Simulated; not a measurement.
# Formation energy and levels of the vacancy V_O in Al2O3 (R-3c), part 2 of 2

Wanted: the transition levels of a vacancy in Al2O3 (R-3c), from a cell of 80 host atoms with 1 O taken out.

Place-levels on PBEsol runs: charge-transition levels and formation energies with image-charge correction and potential alignment at the atomic sites.

So far. Step 3 (place-levels, PBEsol): Under PBEsol the gap is 6.03 eV, (+2/+1) 2.35, (+1/0) 2.80, (0/−1) 6.03 (with band filling) eV.

## (4) Effect of the sampling

The relaxations' own energies give the levels at their sampling, for comparison.

levels.relax_mesh.yaml reads:

```yaml
host:
  run: host.relax.run
states: [qm1_M1.relax.run, q0.relax.run, qp1_M1.relax.run, qp2.relax.run]
chemical_potentials:
  O:
    energy: -558.282649
    dataset: "<sha256 of the dataset>"
```

On the command line:

```
> dft place-levels levels.relax_mesh.yaml -- --threads 8 --pin off --max-ram 22609MiB
```

Numbers of over 12 decimals in the logs are rounded to 6 here.

What it wrote:

```text
(+2/+1) 2.275 eV above the valence edge, 3.753 eV under the conduction edge
(+1/0) 2.740 eV above the valence edge, 3.288 eV under the conduction edge
[...]
formation energy of charge +2: +1.795 eV with the Fermi level at the valence edge
formation energy of charge +1: +4.069 eV with the Fermi level at the valence edge
formation energy of charge 0: +6.809 eV with the Fermi level at the valence edge
formation energy of charge -1: +12.870 eV with the Fermi level at the valence edge
  edges by pbesol, gap 6.028 eV; the host is sampled to repeats of 9.55 Å
[... the lines on each state left out ...]
```

Elapsed: 0.12 s, on 8 threads of Arm Neoverse V2, shared host.

Levels between neighbouring charges, in eV above the valence top:

```
                        gap (eV)  (+2/+1)  (+1/0)  (0/−1)
one point at (¼, ¼, ¼)      6.03     2.27    2.74    6.06
  a 2×2×2 shifted mesh      6.03     2.35    2.80    6.03
```

Going from one point at (¼, ¼, ¼) to a 2×2×2 shifted mesh moves the levels that carry no band-filling term by up to 0.07 eV and formation energies against the elements by up to 0.12 eV; band-filling terms, which differ between samplings, are in these energies.

## (5) place-levels, r2SCAN

r2SCAN on the same structure is run to see how far the result rests on the functional, though not on the errors that semilocal functionals share; the sampling changes too, to one point at (¼, ¼, ¼), so differences hold both changes.

qm1_M1.r2scan/input.yaml reads:

```yaml
crystal:
  checkpoint: "../qm1_M1.relax.run"
  host: checkpoint
total_charge: -1
basis:
  ecutwfc: 500
  xc_grid: 2
hamiltonian:
  xc: r2scan
kpoints:
  mp_grid: { grid: [1, 1, 1], shift: [0.25, 0.25, 0.25] }
magnetization:
  spin_polarized: true
  initial_magnetization: 1
  spin_locking: { lock_magnetization: hard }
scf:
  occupations: { method: fermi_dirac, width: 0.01 }
  max_iter: 80
output:
  forces: true
  eigenvalues: true
  charged_corrections:
    epsilon: [3.3, 3.3, 3.26]
    static_epsilon: [9.72, 9.72, 11.81]
    defect_position: [0.625, 0.278073, 0.471927]
  eigenstates: { localisation: true }
  populations: true
  efg: {}
checkpoint:
  write: "../qm1_M1.r2scan.run"
  compress: false
  write_wavefunctions: false
  write_every: 100000
```

The job ended after 48 s (8 threads; peak memory 3 GiB; 6 min of CPU time).

levels.r2scan.yaml reads:

```yaml
host:
  run: host.r2scan.run
  levels_from: { run: edges.r2scan.run }
states: [qm1_M1.r2scan.run, q0.r2scan.run, qp1_M1.r2scan.run, qp2.r2scan.run]
geometry_from:
  qm1_M1.r2scan.run: qm1_M1.relax.run
  q0.r2scan.run: q0.relax.run
  qp1_M1.r2scan.run: qp1_M1.relax.run
  qp2.r2scan.run: qp2.relax.run
  host.r2scan.run: host.relax.run
chemical_potentials:
  O:
    energy: -565.983079
    dataset: "<sha256 of the dataset>"
```

On the command line:

```
> dft place-levels levels.r2scan.yaml -- --threads 8 --pin off --max-ram 22609MiB
```

What it wrote:

```text
(+2/+1) 2.565 eV above the valence edge, 4.462 eV under the conduction edge
(+1/0) 3.280 eV above the valence edge, 3.747 eV under the conduction edge
[...]
formation energy of charge +2: +1.534 eV with the Fermi level at the valence edge
formation energy of charge +1: +4.099 eV with the Fermi level at the valence edge
formation energy of charge 0: +7.379 eV with the Fermi level at the valence edge
formation energy of charge -1: +14.449 eV with the Fermi level at the valence edge
  edges by r2scan of host.levels_from (edges.r2scan.run), its mesh sampled to repeats of 33.42 Å (the valence edge +0.058 eV and the conduction edge -0.290 eV from those of the host's own run), gap 7.027 eV; the host is sampled to repeats of 9.55 Å
[... the lines on each state left out ...]
```

Run time: 0.26 s. Hardware: 8 threads.

Under r2SCAN the gap is 7.03 eV, (+2/+1) 2.56, (+1/0) 3.28, (0/−1) 7.07 (outside the gap) (with band filling) eV.

## (6) Cost and result

Levels between neighbouring charges, in eV above each run's own valence top:

```
                                        gap (eV)  (+2/+1)  (+1/0)  (0/−1)  CPU time a state at this stage (restarts are quicker than cold starts)
            PBEsol, 2×2×2 shifted mesh      6.03     2.35    2.80    6.03                                                                 7.2 min
r2SCAN on PBEsol structures, (¼, ¼, ¼)      7.03     2.56    3.28    7.07                                                                 3.9 min
```

## (7) Results

```json
{"gap of the host": "6.03 eV (PBEsol)", "level (plus 2/plus 1)": "2.35 eV above the valence top", "level (plus 1/0)": "2.80 eV above the valence top", "level (0/minus 1)": "6.03 eV above the valence top, at the conduction bottom (6.91 eV above the valence top without the band-filling term)", "lowest of the charges placed, just above the valence top (0.02 eV)": "+2", "lowest of the charges placed, just below the conduction bottom (0.02 eV)": "0", "lowest formation energy at mid-gap of the charges run, elemental references": "6.92 eV"}
```

Of the charges placed (−1, 0, +1 and +2), the lowest changes at 2.35 eV (+2/+1) and 2.80 eV (+1/0) above the valence top, in a gap of 6.03 eV. Charges above +2 were not placed, so these runs say nothing of levels that involve them. States placed: +2 at 0 μB; +1 at 1 μB; 0 at 0 μB; −1 at 1 μB. Other spin states or structures, where not listed, weren't placed. The program finds carriers beyond a band edge of the host and adds a band-filling term at charge −1 (-0.88 eV); steps to such a charge show no bound level, and a defect level inside a band would be read the same way. Going from one point at (¼, ¼, ¼) to a 2×2×2 shifted mesh moves the levels that carry no band-filling term by up to 0.07 eV and formation energies against the elements by up to 0.12 eV; band-filling terms, which differ between samplings, are in these energies. Keep in mind: PBEsol makes the gap too small and tends to spread out bound carriers; where a gas molecule sets a chemical potential or the host's formation energy, its binding is uncorrected; force components of up to 0.48 eV/Å remain in a run at the final settings.

Computed beside measured:

| quantity | measured | PBEsol | r2SCAN |
| --- | --- | --- | --- |
| band gap (least gap of the host; the measured gap is an optical one, which needn't be the least gap) (eV) | 8.7 | 6.03 (-2.67 eV) | 7.03 (-1.67 eV) |

Measured values from pmc:5906618 (2018).

**Verdict.** For the band gap, of the levels listed nearest comes r2SCAN (-1.67 eV, a clear miss) and farthest PBEsol (-2.67 eV, a clear miss). Local and semilocal functionals usually give gaps below the measured ones. An optical gap can lie under the band gap by the exciton's binding. Zero-point and thermal motion shift the measured gap.

[Logs are printed without paths, hosts, clocks, repeated set-up lines and the standing remarks that a program may print on its own settings, such as how far it seeks lower states.]

[Hosts, paths, dates, database ids (printed as entryN), source tags and the programs' standing remarks are cut or masked in the printed files.]

[Where a table of states has a column of steps, it counts the stored structures, which are thinned; the runs took as many ionic steps or more.]

[A defect's name tells the site on which it was built; relaxed atoms can leave that site.]

[For some hosts the program warned that the k-mesh of the response run may be too coarse for force constants and the static dielectric constant; such warnings are not shown here.]
